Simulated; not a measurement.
# Charge state 0 of V_O (site 1) in LiMgVO4 (Cmcm)

One charge state (0) of a vacancy in LiMgVO4 (Cmcm), run in a cell of 56 host atoms with 1 O taken out.

Method: plane-wave PAW DFT, PBEsol; relaxation and single points of a defect supercell.

## (1) Set-up

The cell holds 55 atoms: 8 Li, 8 Mg, 8 V and 31 O. Cell: a = 10.594 Å, b = 8.385 Å, c = 10.248 Å, α = 68.5°, β = 47.4°, γ = 64.1°. It derives from LiMgVO4 (space group Cmcm). Nearest the centre at fractional (0.758, 0.492, 0.262): V23 at 1.75 Å, Li7 at 2.08 Å, Mg15 at 2.12 Å, Mg9 at 2.12 Å, O51 at 2.75 Å, O38 at 2.82 Å, O43 at 2.82 Å, O48 at 2.86 Å.

The host's dielectric constants go in as inputs: (3.63, 3.69, 3.60) for the electrons alone, (12.15, 8.58, 7.38) with the ions, from a response run on this crystal (DFPT, PBEsol) at that run's own cell.

The cell's shortest repeat is 8.4 Å.

## (2) Relaxing the atoms, PBEsol

Each atom starts 0.05 Å or so off its site in a random direction: a symmetric start keeps its symmetry, and would miss off-centre moves and Jahn–Teller distortions. Forces are taken at one point at (¼, ¼, ¼).

q0.relax/input.yaml

```yaml
crystal:
  lattice:
    - [0.0, 8.5717248, 6.22503206]
    - [5.61714234, 0.0, 6.22503206]
    - [5.61714234, 8.5717248, 0.0]
  atoms:
    - { symbol: Li, position: [0.4561773, 0.2938227, 0.2061773] }
    - { symbol: Li, position: [0.4561773, 0.2938227, 0.7061773] }
    - { symbol: Li, position: [0.9561773, 0.7938227, 0.2061773] }
    - { symbol: Li, position: [0.9561773, 0.7938227, 0.7061773] }
    - { symbol: Li, position: [0.0438227, 0.2061773, 0.2938227] }
    - { symbol: Li, position: [0.0438227, 0.2061773, 0.7938227] }
    - { symbol: Li, position: [0.5438227, 0.7061773, 0.2938227] }
    - { symbol: Li, position: [0.5438227, 0.7061773, 0.7938227] }
    - { symbol: Mg, position: [0.0, 0.5, 0.0] }
    - { symbol: Mg, position: [0.0, 0.5, 0.5] }
    - { symbol: Mg, position: [0.5, 0.0, 0.0] }
    - { symbol: Mg, position: [0.5, 0.0, 0.5] }
    - { symbol: Mg, position: [0.25, 0.75, 0.25] }
    - { symbol: Mg, position: [0.25, 0.75, 0.75] }
    - { symbol: Mg, position: [0.75, 0.25, 0.25] }
    - { symbol: Mg, position: [0.75, 0.25, 0.75] }
    - { symbol: V, position: [0.30234376, 0.44765624, 0.05234376] }
    - { symbol: V, position: [0.30234376, 0.44765624, 0.55234376] }
    - { symbol: V, position: [0.80234376, 0.94765624, 0.05234376] }
    - { symbol: V, position: [0.80234376, 0.94765624, 0.55234376] }
    - { symbol: V, position: [0.19765624, 0.05234376, 0.44765624] }
    - { symbol: V, position: [0.19765624, 0.05234376, 0.94765624] }
    - { symbol: V, position: [0.69765624, 0.55234376, 0.44765624] }
    - { symbol: V, position: [0.69765624, 0.55234376, 0.94765624] }
    - { symbol: O, position: [0.35567399, 0.61446977, 0.38553023] }
    - { symbol: O, position: [0.35567399, 0.61446977, 0.88553023] }
    - { symbol: O, position: [0.85567399, 0.11446977, 0.38553023] }
    - { symbol: O, position: [0.85567399, 0.11446977, 0.88553023] }
    - { symbol: O, position: [0.25754378, 0.99245622, 0.26235582] }
    - { symbol: O, position: [0.25754378, 0.99245622, 0.76235582] }
    - { symbol: O, position: [0.75754378, 0.49245622, 0.76235582] }
    - { symbol: O, position: [0.24245622, 0.50754378, 0.23764418] }
    - { symbol: O, position: [0.24245622, 0.50754378, 0.73764418] }
    - { symbol: O, position: [0.74245622, 0.00754378, 0.23764418] }
    - { symbol: O, position: [0.74245622, 0.00754378, 0.73764418] }
    - { symbol: O, position: [0.36446977, 0.10567399, 0.39432601] }
    - { symbol: O, position: [0.36446977, 0.10567399, 0.89432601] }
    - { symbol: O, position: [0.86446977, 0.60567399, 0.39432601] }
    - { symbol: O, position: [0.86446977, 0.60567399, 0.89432601] }
    - { symbol: O, position: [0.14432601, 0.88553023, 0.11446977] }
    - { symbol: O, position: [0.14432601, 0.88553023, 0.61446977] }
    - { symbol: O, position: [0.64432601, 0.38553023, 0.11446977] }
    - { symbol: O, position: [0.64432601, 0.38553023, 0.61446977] }
    - { symbol: O, position: [0.48764418, 0.26235582, 0.49245622] }
    - { symbol: O, position: [0.48764418, 0.26235582, 0.99245622] }
    - { symbol: O, position: [0.98764418, 0.76235582, 0.49245622] }
    - { symbol: O, position: [0.98764418, 0.76235582, 0.99245622] }
    - { symbol: O, position: [0.01235582, 0.23764418, 0.00754378] }
    - { symbol: O, position: [0.01235582, 0.23764418, 0.50754378] }
    - { symbol: O, position: [0.51235582, 0.73764418, 0.00754378] }
    - { symbol: O, position: [0.51235582, 0.73764418, 0.50754378] }
    - { symbol: O, position: [0.13553023, 0.39432601, 0.10567399] }
    - { symbol: O, position: [0.13553023, 0.39432601, 0.60567399] }
    - { symbol: O, position: [0.63553023, 0.89432601, 0.10567399] }
    - { symbol: O, position: [0.63553023, 0.89432601, 0.60567399] }
  host:
    repeats: [1, 1, 1]
    atoms:
      - { symbol: Li, position: [0.4561773, 0.2938227, 0.2061773] }
      - { symbol: Li, position: [0.4561773, 0.2938227, 0.7061773] }
      # ... 54 more atoms of the perfect host
basis:
  ecutwfc: 420
  xc_grid: 2
hamiltonian:
  xc: pbesol
kpoints:
  mp_grid: { grid: [1, 1, 1], shift: [0.25, 0.25, 0.25] }
scf:
  occupations: { method: fixed }
  max_iter: 100
output:
  forces: true
  charged_corrections:
    epsilon: [3.63, 3.69, 3.6]
    static_epsilon: [12.15, 8.58, 7.38]
    defect_position: [0.757544, 0.492456, 0.262356]
relax:
  f_tol: 0.02
  max_steps: 80
  random_displacement: { amplitude: 0.05, seed: 4610 }
checkpoint:
  write: "../q0.relax.run"
  compress: false
  write_wavefunctions: true
  write_every: 100000
```

Command:

```console
$ dft run input.yaml --threads 4 --pin off --max-ram 7536MiB --backend cpu --events-out ev --progress --plain --runs-dir out
```

Numbers of over 12 decimals in the logs are rounded to 6 here.

The program printed:

```text
[... repeated set-up lines and file paths are left out, and long positions are rounded to six places ...]
Engine: dft, aarch64-unknown-linux-gnu
Pseudopotentials: kind: paw
Pseudopotential: Li, paw, valence charge 3, recommended cutoff 420 eV (normal), Li.paw
Pseudopotential: Mg, paw, valence charge 10, recommended cutoff 420 eV (normal), Mg.paw
Pseudopotential: V, paw, valence charge 13, recommended cutoff 420 eV (normal), V.paw
Pseudopotential: O, paw, valence charge 6, recommended cutoff 420 eV (normal), O.paw
Functional definition: PBEsol
  exchange = pbesol_x
  correlation = pbesol_c
Crystal: 55 atoms, lattice volume = 599.453 Å³
Basis set: ecut = 420 eV, 11639 PW (Γ), exchange–correlation on 144×120×144 points (8 copies of the dense FFT grid, shifted against one another)
Bands: 252, of which v1, the nominal top of the filled ones, is band 197 counted from 1 (196 counted from 0)
Symmetry: 1 space group operations
k-points: 1
Non-local potential: Li, projectors of the file, l = 0: 3, l = 1: 2, l = 2: 1
Non-local potential: Mg, projectors of the file, l = 0: 3, l = 1: 2, l = 2: 1
Non-local potential: V, projectors of the file, l = 0: 3, l = 1: 2, l = 2: 3, l = 3: 1
Non-local potential: O, projectors of the file, l = 0: 2, l = 1: 2, l = 2: 1
PAW form: soft (Blöchl's): semilocal exchange-correlation on the pseudo side does not see the compensation charge
PAW frozen core: Mg, regenerated for the run's functional, and the local potential with it (the file was generated under x = pbe(κ = 0.804, μ = 0.219515), c = pbe(β = 0.066725))
PAW frozen core: V, regenerated for the run's functional, and the local potential with it (the file was generated under x = pbe(κ = 0.804, μ = 0.219515), c = pbe(β = 0.066725))
PAW frozen core: O, regenerated for the run's functional, and the local potential with it (the file was generated under x = pbe(κ = 0.804, μ = 0.219515), c = pbe(β = 0.066725))
PAW one-centre angular grid: Li, 110 points (default); XC on 64 Gauss nodes
PAW one-centre angular grid: Mg, 110 points (default); XC on 64 Gauss nodes
PAW one-centre angular grid: V, 590 points (default); XC on 64 Gauss nodes
PAW one-centre angular grid: O, 110 points (default); XC on 64 Gauss nodes
Initial density: superposition of atomic densities (neutral atoms: chi_scale 0, normalization atom), corrected by the library's trained network
Initial wavefunctions: pseudopotential atomic-orbital guess
Functional: x = pbesol(κ = 0.804, μ = 0.123457), c = pbesol(β = 0.046)
SCF iter   1: F=—  HF=-57445.866762 eV  |F-HF|=—  |Δ(HF+E_count)|=         —  Δρ=1.56e-2  dr2=1.62e0  ethr=1.77e-3  ⟨swp⟩=5.0  Hψ=783  notcnv=0  defer=49
preconditioner: auto → Resta (q_TF=auto, 2.544 Å⁻¹)  ε∞=5.4  [insulator: Δε(μ)=1.424 eV  Ē_g=11.396 eV  n_scr=174 (ndim 8)  ℏωp=24.0 eV  f_vac=0.014  ε∞_Penn≈5.4]
SCF iter   2: F=—  HF=-57445.618505 eV  |F-HF|=—  |Δ(HF+E_count)|=   2.48e-1  Δρ=1.18e-2  dr2=9.64e-1  ethr=4.11e-4  ⟨swp⟩=2.0  Hψ=399  notcnv=0  defer=50
SCF iter   3: F=—  HF=-57445.513128 eV  |F-HF|=—  |Δ(HF+E_count)|=   1.05e-1  Δρ=4.46e-3  dr2=2.28e-1  ethr=2.45e-4  ⟨swp⟩=4.0  Hψ=404  notcnv=0  defer=52
SCF iter   4: F=—  HF=-57445.483183 eV  |F-HF|=—  |Δ(HF+E_count)|=   2.99e-2  Δρ=2.14e-3  dr2=5.13e-2  ethr=5.78e-5  ⟨swp⟩=2.0  Hψ=277  notcnv=0  defer=47
SCF iter   5: F=—  HF=-57445.475256 eV  |F-HF|=—  |Δ(HF+E_count)|=   7.93e-3  Δρ=1.79e-3  dr2=3.24e-2  ethr=1.30e-5  ⟨swp⟩=2.0  Hψ=342  notcnv=0  defer=52
SCF iter   6: F=—  HF=-57445.469893 eV  |F-HF|=—  |Δ(HF+E_count)|=   5.36e-3  Δρ=4.14e-4  dr2=1.47e-3  ethr=8.23e-6  ⟨swp⟩=2.0  Hψ=305  notcnv=0  defer=53
SCF iter   7: F=—  HF=-57445.470512 eV  |F-HF|=—  |Δ(HF+E_count)|=   6.20e-4  Δρ=3.05e-4  dr2=6.33e-4  ethr=3.74e-7  ⟨swp⟩=3.0  Hψ=446  notcnv=0  defer=53
SCF iter   8: F=—  HF=-57445.470473 eV  |F-HF|=—  |Δ(HF+E_count)|=   3.90e-5  Δρ=1.75e-4  dr2=2.08e-4  ethr=1.61e-7  ⟨swp⟩=2.0  Hψ=358  notcnv=0  defer=52
SCF iter   9: F=—  HF=-57445.470457 eV  |F-HF|=—  |Δ(HF+E_count)|=   1.65e-5  Δρ=5.56e-5  dr2=2.15e-5  ethr=5.29e-8  ⟨swp⟩=2.0  Hψ=304  notcnv=0  defer=52
SCF iter  10: F=—  HF=-57445.470459 eV  |F-HF|=—  |Δ(HF+E_count)|=   2.53e-6  Δρ=4.57e-5  dr2=1.52e-5  ethr=2.54e-9  ⟨swp⟩=3.0  Hψ=650  notcnv=0
SCF iter  11: F=-57445.470453 eV  HF=-57445.470459 eV  |F-HF|=6.44e-6  |Δ(HF+E_count)|=   9.90e-8  Δρ=3.42e-5  dr2=8.06e-6  ethr=2.54e-9  ⟨swp⟩=2.0  Hψ=675  notcnv=0
SCF 1 converged in 11 iterations: F = -57445.470453 eV  dr2 = 8.06e-6
  greatest PAW one-centre occupation: 1.000 electrons in one spin orbital (limit 2), on the Mg atom at site 12 (counted from 0), in its partial waves of l = 0
relax step   1: F+E_penalty+E_count = -57445.47045290 eV  Δ(F+E_penalty+E_count) = +0.000e0 eV  max|allowed force component| = 4.280e0 eV/Å  Δτ_max = 0.0000 Å  (11 SCF iters, dr2 threshold 1.00e-5 eV, accepted)
[... the SCF cycles and remarks between the steps are left out from here to the last step ...]
relax step   2: F+E_penalty+E_count = -57446.77793751 eV  Δ(F+E_penalty+E_count) = -1.307e0 eV  max|allowed force component| = 2.109e0 eV/Å  Δτ_max = 0.0881 Å  (8 SCF iters, dr2 threshold 1.00e-4 eV, accepted)
relax step   3: F+E_penalty+E_count = -57447.28154659 eV  Δ(F+E_penalty+E_count) = -5.036e-1 eV  max|allowed force component| = 1.971e-1 eV/Å  Δτ_max = 0.1570 Å  (8 SCF iters, dr2 threshold 1.00e-4 eV, accepted)
relax step   4: F+E_penalty+E_count = -57447.31017100 eV  Δ(F+E_penalty+E_count) = -2.862e-2 eV  max|allowed force component| = 1.904e-1 eV/Å  Δτ_max = 0.1351 Å  (10 SCF iters, dr2 threshold 2.43e-6 eV, accepted)
relax step   5: F+E_penalty+E_count = -57447.31956826 eV  Δ(F+E_penalty+E_count) = -9.397e-3 eV  max|allowed force component| = 7.571e-2 eV/Å  Δτ_max = 0.0532 Å  (9 SCF iters, dr2 threshold 2.27e-6 eV, accepted)
relax step   6: F+E_penalty+E_count = -57447.32255423 eV  Δ(F+E_penalty+E_count) = -2.986e-3 eV  max|allowed force component| = 4.457e-2 eV/Å  Δτ_max = 0.0215 Å  (7 SCF iters, dr2 threshold 9.06e-7 eV, accepted)
relax step   7: F+E_penalty+E_count = -57447.32376082 eV  Δ(F+E_penalty+E_count) = -1.207e-3 eV  max|allowed force component| = 2.055e-2 eV/Å  Δτ_max = 0.0277 Å  (10 SCF iters, accepted)
relax step   8: F+E_penalty+E_count = -57447.32435494 eV  Δ(F+E_penalty+E_count) = -5.941e-4 eV  max|allowed force component| = 1.286e-2 eV/Å  Δτ_max = 0.0324 Å  (9 SCF iters, accepted)
SCF iter   1: F=—  HF=-57447.323950 eV  |F-HF|=—  |Δ(HF+E_count)|=         —  Δρ=5.65e-4  dr2=1.72e-3  ethr=4.12e-6  ⟨swp⟩=4.0  Hψ=502  notcnv=0  defer=53
SCF iter   2: F=—  HF=-57447.323914 eV  |F-HF|=—  |Δ(HF+E_count)|=   3.60e-5  Δρ=3.69e-4  dr2=7.50e-4  ethr=4.37e-7  ⟨swp⟩=2.0  Hψ=264  notcnv=0  defer=44
SCF iter   3: F=—  HF=-57447.323915 eV  |F-HF|=—  |Δ(HF+E_count)|=   1.04e-6  Δρ=3.53e-4  dr2=9.80e-4  ethr=1.90e-7  ⟨swp⟩=2.0  Hψ=393  notcnv=0  defer=48
SCF iter   4: F=—  HF=-57447.323818 eV  |F-HF|=—  |Δ(HF+E_count)|=   9.75e-5  Δρ=1.03e-4  dr2=8.91e-5  ethr=1.90e-7  ⟨swp⟩=2.0  Hψ=337  notcnv=0  defer=43
SCF iter   5: F=—  HF=-57447.324582 eV  |F-HF|=—  |Δ(HF+E_count)|=   7.64e-4  Δρ=4.45e-5  dr2=1.17e-5  ethr=2.26e-8  ⟨swp⟩=2.0  Hψ=386  notcnv=0  defer=43
SCF iter   6: F=—  HF=-57447.324583 eV  |F-HF|=—  |Δ(HF+E_count)|=   1.02e-6  Δρ=3.37e-5  dr2=6.28e-6  ethr=2.96e-9  ⟨swp⟩=2.0  Hψ=386  notcnv=0  defer=43
SCF iter   7: F=—  HF=-57447.324584 eV  |F-HF|=—  |Δ(HF+E_count)|=   1.04e-6  Δρ=8.78e-6  dr2=3.91e-7  ethr=1.59e-9  ⟨swp⟩=2.0  Hψ=386  notcnv=0  defer=43
SCF iter   8: F=—  HF=-57447.324585 eV  |F-HF|=—  |Δ(HF+E_count)|=   2.85e-7  Δρ=5.05e-6  dr2=1.52e-7  ethr=2.54e-11  ⟨swp⟩=4.0  Hψ=801  notcnv=0
SCF iter   9: F=-57447.324585 eV  HF=-57447.324585 eV  |F-HF|=5.26e-8  |Δ(HF+E_count)|=   5.06e-8  Δρ=3.50e-6  dr2=8.04e-8  ethr=2.54e-11  ⟨swp⟩=3.0  Hψ=630  notcnv=0
SCF 9 converged in 9 iterations: F = -57447.324585 eV  dr2 = 8.04e-8
relax step   9: F+E_penalty+E_count = -57447.32458469 eV  Δ(F+E_penalty+E_count) = -2.297e-4 eV  max|allowed force component| = 1.104e-2 eV/Å  Δτ_max = 0.0263 Å  (9 SCF iters, accepted)
NSCF: frozen V_eff on 1 k-points
the band table was solved once a step of the walk had ended and its energy, with any forces and stress, was formed, with the checks that follow a solve (1014 applications of the Hamiltonian). They found nothing against the state; [...]
SCF converged after 9 iterations
Free energy (F): -57447.324585 eV
Harris-Foulkes:  -57447.324585 eV  (|F-HF|=5.26e-8)
Internal energy: -57447.324585 eV  (E = F + TS)
E sigma→0 (E₀):  -57447.324585 eV
Fermi energy:    7.674312 eV
--- Per-component energies (eV) ---
  E_band       = -5861.012767
  E_kinetic    = 8916.837630
  E_local      = -36401.026310  (includes V_loc(G=0)·N_el)
  E_nonlocal   = 1608.154839
  E_hartree    = 13804.676665
  E_xc         = -3617.260725
  E_vxc        = -4635.630892  (∫ρ·V_xc dr)
  E_paw        = -15799.860596  (= ΣΔE_a)
  E_vpaw       = -2958.784149  (= ΣTr[D̂ρ^β])
  E_aug_tail   = 0.078738  (compensation charges beyond the density's cutoff)
  E_ewald      = -25961.687081
  E_core_change = 2.762256  (= ΣΔE_core)
  E_smearing   = -0.000000  (= −TS)
  E_closure    = -0.000000  (closes the sum)
  Σ components = -57447.324585   (vs F -57447.324585, Δ=0.00e0)
--- Forces (eV/Å), atoms counted from 1 ---
  atom   1  Li     0.00004820    -0.00111266    -0.00266430
  atom   2  Li     0.00137240     0.00088249     0.00868625
  [... 4 atoms left out ...]
  atom   7  Li     0.00344432     0.00032305    -0.00938348
  [... 1 atom left out ...]
  atom   9  Mg     0.00712963     0.00137385     0.00105427
  [... 5 atoms left out ...]
  atom  15  Mg     0.00558570    -0.00254861    -0.00027128
  [... 7 atoms left out ...]
  atom  23  V     -0.00334503    -0.00535340    -0.00047963
  [... 3 atoms left out ...]
  atom  27  O     -0.00167421     0.00095689     0.00017664
  [... 10 atoms left out ...]
  atom  38  O     -0.00200054     0.00072214    -0.00200886
  [... 4 atoms left out ...]
  atom  43  O     -0.00278676     0.00069866     0.00247276
  [... 4 atoms left out ...]
  atom  48  O     -0.00692364    -0.00006215    -0.00161980
  [... 2 atoms left out ...]
  atom  51  O     -0.00431965    -0.00434344    -0.00046093
  atom  52  O     -0.00186199    -0.00084193    -0.00401094
  [... 3 atoms left out ...]
  max |Σ_I F_I| component: 3.35e-5 eV/Å
--- Band table (eV) ---
  k-point 0: bands = ["-67.0324", "-67.0313", "-66.8354", "-66.8310", [... 244 left out ...] "14.8914", "14.9983", "15.1448", "15.3282"]
--- Relaxed structure (9 steps of the walk, 9 accepted, 0 SCFs on fresh bases) ---
  F+E_penalty+E_count = -57447.32458469 eV   max|allowed force component| = 1.104e-2 eV/Å
  atoms:
    - { symbol: Li, position: [0.459296, 0.292445, 0.203746] }
    - { symbol: Li, position: [0.462424, 0.289168, 0.700280] }
    [... 4 atoms left out ...]
    - { symbol: Li, position: [0.509489, 0.740191, 0.312776] }
    [... 1 atom left out ...]
    - { symbol: Mg, position: [0.014573, 0.497412, -0.011759] }
    [... 5 atoms left out ...]
    - { symbol: Mg, position: [0.752153, 0.235567, 0.250879] }
    [... 7 atoms left out ...]
    - { symbol: V, position: [0.687416, 0.561686, 0.469416] }
    [... 3 atoms left out ...]
    - { symbol: O, position: [0.857040, 0.110494, 0.384619] }
    [... 10 atoms left out ...]
    - { symbol: O, position: [0.874116, 0.600126, 0.387293] }
    [... 4 atoms left out ...]
    - { symbol: O, position: [0.649078, 0.375012, 0.612472] }
    [... 4 atoms left out ...]
    - { symbol: O, position: [0.008824, 0.241169, 0.013799] }
    [... 2 atoms left out ...]
    - { symbol: O, position: [0.505960, 0.743875, 0.505613] }
    - { symbol: O, position: [0.139945, 0.391789, 0.101578] }
    [... 3 atoms left out ...]
```

The job ended after 81 s (4 threads of Arm Neoverse V1, shared host; peak memory 1.2 GiB).

Step by step:

```csv
step,energy less that of the first step (eV),largest force component (eV/Å)
1,0.0000,4.2800
2,-1.3075,2.1087
3,-1.8111,0.1971
4,-1.8397,0.1904
5,-1.8491,0.0757
6,-1.8521,0.0446
7,-1.8533,0.0206
8,-1.8539,0.0129
9,-1.8541,0.0110
```

The atoms that moved most (Å, from the sites as typed, ahead of the random displacement, the mean shift of all atoms taken out):

```csv
atom,dx,dy,dz,length
Li7,0.299,-0.135,0.000,0.329
Li5,0.221,-0.079,0.000,0.234
V23,0.177,0.095,-0.004,0.201
Mg9,-0.079,0.021,0.077,0.112
Mg15,-0.074,0.023,-0.075,0.108
O51,0.026,-0.075,0.001,0.079
O43,-0.068,0.020,-0.034,0.079
O38,-0.069,0.019,0.027,0.076
```

The largest force component ends at 0.0110 eV/Å, within the tolerance of 0.02 eV/Å. The energy fell by 1.85 eV, counted from the randomly displaced start.

The atoms nearest to the centre after the run:

```csv
atom,distance (Å)
V23,1.946
Mg15,2.227
Mg9,2.229
Li7,2.382
O51,2.780
O48,2.808
O38,2.818
O43,2.824
```

[end of part 1 of 2]

[Logs are printed without paths, hosts, clocks, repeated set-up lines and the standing remarks that a program may print on its own settings, such as how far it seeks lower states.]

[Hosts, paths, dates, database ids (printed as entryN), source tags and the programs' standing remarks are cut or masked in the printed files.]

[A defect's name tells the site on which it was built; relaxed atoms can leave that site.]

[For some hosts the program warned that the k-mesh of the response run may be too coarse for force constants and the static dielectric constant; such warnings are not shown here.]
